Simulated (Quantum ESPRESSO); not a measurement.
# CaS (Oldhamite): from Born charge to LO-TO splitting

How high does the longitudinal optical mode of CaS (Oldhamite) lie, given the transverse one, the Born charge and ε∞?

Main program and level: Quantum ESPRESSO 7.5; DFT LDA, scalar-relativistic, plane waves, PseudoDojo norm-conserving pseudopotentials.

The database entry behind the starting cell differs from later determinations by our own check (0.1 to 0.3 % short, probably kX units), so it need not match the best structure at ambient conditions.

**1. The relaxed structure**

It takes space group Fm-3m (No. 225, cubic). The conventional cell has a = 5.562 Å, b = 5.562 Å, c = 5.562 Å, α = 90.00°, β = 90.00°, γ = 90.00°. Nearest to Ca lie 6 S at 2.78 Å. S has 6 Ca at 2.78 Å nearest. Farther neighbours and most contacts between anions are not listed.

Coordinates:

```
Ca S
1.0
     0.00000    2.78110    2.78110
     2.78110    0.00000    2.78110
     2.78110    2.78110    0.00000
Ca S
1 1
Cartesian
  0.0000 0.0000 0.0000
  2.7811 2.7811 2.7811
```

This is the cell after its relaxation at this level of theory, not the database cell from which that began.

**2. What the response run gave**

A linear-response run on the relaxed cell, with the response to an electric field; only its zone-centre results are used. Cutoff 72 Ry, k mesh 8×8×8.

What it wrote:

```text
[banners, grids, parts of the stress and lines that vanish by symmetry left out]
Program PHONON v.7.5
     Reading xml data from directory:

[...]
Exchange-correlation= PW
                           (   1   4   0   0   0   0   0)
[...]
kinetic-energy cut-off    =      72.0000  Ry
     charge density cut-off    =     288.0000  Ry
     convergence threshold     =      1.0E-18
[...]
Exchange-correlation= PW
                           (   1   4   0   0   0   0   0)
[...]
q = (   0.0000000   0.0000000   0.0000000 )
     49 Sym.Ops. (with q -> -q+G )
     G cutoff =  402.9895  (  23973 G-vectors)     FFT grid: ( 45, 45, 45)
     number of k points=    29
[...]
Mode symmetry, O_h (m-3m)  point group:
[...]
Dielectric constant
[...]
End of electric fields calculation
          Dielectric constant in cartesian axis
          (       5.424893847       0.000000000       0.000000000 )
          (       0.000000000       5.424893847      -0.000000000 )
          (       0.000000000      -0.000000000       5.424893847 )
          Effective charges (d Force / dE) in cartesian axis without acoustic sum rule applied (asr)
           atom    1  Ca    Mean Z*:        2.35704
      Ex  (        2.35704        0.00000        0.00000 )
      Ey  (        0.00000        2.35704        0.00000 )
      Ez  (       -0.00000        0.00000        2.35704 )
           atom    2  S     Mean Z*:       -2.36082
      Ex  (       -2.36082       -0.00000       -0.00000 )
      Ey  (       -0.00000       -2.36082       -0.00000 )
      Ez  (       -0.00000       -0.00000       -2.36082 )
          Effective charges Sum: Mean:       -0.00378
[...]
Effective charges (d Force / dE) in cartesian axis with asr applied:
           atom    1  Ca    Mean Z*:        2.35893
[...]
atom    2  S     Mean Z*:       -2.35893
[...]
Representation #   1 modes #   1   2   3
[...]
End of self-consistent calculation
     Convergence has been achieved
     Representation #   2 modes #   4   5   6
[...]
End of self-consistent calculation
     Convergence has been achieved
[...]
Dielectric constant in cartesian axis
          (       5.424893847       0.000000000       0.000000000 )
          (       0.000000000       5.424893847      -0.000000000 )
          (       0.000000000      -0.000000000       5.424893847 )
          Effective charges (d Force / dE) in cartesian axis without acoustic sum rule applied (asr)
           atom    1  Ca    Mean Z*:        2.35704
      Ex  (        2.35704        0.00000        0.00000 )
      Ey  (        0.00000        2.35704        0.00000 )
      Ez  (       -0.00000        0.00000        2.35704 )
           atom    2  S     Mean Z*:       -2.36082
      Ex  (       -2.36082       -0.00000       -0.00000 )
      Ey  (       -0.00000       -2.36082       -0.00000 )
      Ez  (       -0.00000       -0.00000       -2.36082 )
          Effective charges Sum: Mean:       -0.00378
[...]
Effective charges (d Force / dE) in cartesian axis with asr applied:
           atom    1  Ca    Mean Z*:        2.35893
[...]
atom    2  S     Mean Z*:       -2.35893
[...]
q = (    0.000000000   0.000000000   0.000000000 )
[...]
freq (    1) =       0.029879 [THz] =       0.996667 [cm-1]
     freq (    2) =       0.029879 [THz] =       0.996667 [cm-1]
     freq (    3) =       0.029879 [THz] =       0.996667 [cm-1]
     freq (    4) =       7.272335 [THz] =     242.578987 [cm-1]
     freq (    5) =       7.272335 [THz] =     242.578987 [cm-1]
     freq (    6) =       7.272335 [THz] =     242.578987 [cm-1]
[...]
Mode symmetry, O_h (m-3m)  point group:
     freq (   1-   3) =          1.0  [cm-1]   --> T_1u G_15  G_4- I
     freq (   4-   6) =        242.6  [cm-1]   --> T_1u G_15  G_4- I

   JOB DONE.
```

| quantity | value |
| --- | --- |
| cell volume Ω (Å³) | 43.021 |
| mass of Ca (u) | 40.078 |
| mass of S (u) | 32.060 |
| Born charge of Ca, raw (e) | 2.357 |
| Born charge of S, raw (e) | -2.361 |
| ε∞ | 5.425 |
| ω(TO) after the sum rule (cm⁻¹) | 242.6 |

**3. The calculation**

The charges must sum to zero over the cell; taking off their mean, -0.002 e, leaves Z* = 2.359 e on Ca. In the polar mode Ca moves against S, so the reduced mass is μ = 40.08 × 32.06 / 72.14 = 17.812 u.

A longitudinal wave builds up a field that adds to the restoring force: ω(LO)² = ω(TO)² + 4π Z*² / (μ Ω ε∞), in Hartree atomic units. With μ = 32469 electron masses and Ω = 290.32 bohr³ the second term is 1.3674e-06 Ha², or 65866 cm⁻² (1 Ha = 219474.6 cm⁻¹).

So ω(LO) = √(58845 + 65866) = 353.1 cm⁻¹, and by the Lyddane-Sachs-Teller relation ε₀ = ε∞ (ω(LO)/ω(TO))² = 11.50.

**4. Check against the program**

The analysis program adds the same non-analytic term to the full matrix, here for q along (1 0 0).

What it wrote:

```text
[banner, memory and clock lines left out]
Program DYNMAT v.7.5

     Reading Dynamical Matrix from file g.dyn
     ...Force constants read
     ...epsilon and Z* read

     Polarizability (A^3 units)
     multiply by 0.404046 for Clausius-Mossotti correction
        15.148616    0.000000    0.000000
         0.000000   15.148616   -0.000000
         0.000000   -0.000000   15.148616

     IR activities are in (D/A)^2/amu units

# mode   [cm-1]    [THz]      IR
    1     -0.00   -0.0000    0.0000
    2     -0.00   -0.0000    0.0000
    3      0.00    0.0000    0.0000
    4    242.58    7.2723    7.2076
    5    242.58    7.2723    7.2076
    6    353.15   10.5870    7.2076
```

ε₀ comes from the program's run without a direction of q.

| quantity | by hand | program |
| --- | --- | --- |
| ω(LO) (cm⁻¹) | 353.1 | 353.1 |
| ε₀ | 11.50 | 11.50 |

**5. Results**

```
TO mode                    : 242.6 cm⁻¹
LO mode                    : 353.1 cm⁻¹
static dielectric constant : 11.50
```

The LO mode of CaS (Oldhamite) lies at 353 cm⁻¹, 111 cm⁻¹ above the TO mode; the formula meets the program within 0.1 cm⁻¹, as it must for a cubic crystal with one polar mode. ω(LO)² − ω(TO)² goes with Z*²/ε∞: an error of 5 % in ε∞ would move the LO mode by 4.5 cm⁻¹, and semilocal functionals tend to overestimate ε∞. These are harmonic values at zero temperature, at the volume of this functional, for the structure held cubic; stability elsewhere in the zone is no part of this calculation.

Wall times in the study that this comes from, which may hold more runs than are used here (LDA, CaS, 2 atoms, k-mesh 8×8×8, cutoff 72 Ry), on shared hosts:

| program | run | hardware | runs | wall time |
| --- | --- | --- | --- | --- |
| Quantum ESPRESSO's pw.x | SCF | 4 MPI ranks of Intel Xeon at 2.70GHz | 1 | 11 s |
| Quantum ESPRESSO's ph.x | phonons by linear response | 4 MPI ranks of Intel Xeon at 2.70GHz | 1 | 2.5 min |
| Quantum ESPRESSO's dynmat.x | zone-centre modes, IR and Raman | 1 thread of Intel Xeon at 2.70GHz | 2 | 0.71 to 0.73 s each |

Each time is that of one step. Some steps read the files of earlier runs, which need not all be listed here.

[Host names and launcher messages were left out of these logs when they were recorded.]

[Logs are printed without paths, hosts, clocks, repeated set-up lines and the standing remarks that a program may print on its own settings, such as how far it seeks lower states.]

[Hosts, paths, dates, database ids (printed as entryN), source tags and the programs' standing remarks are cut or masked in the printed files.]
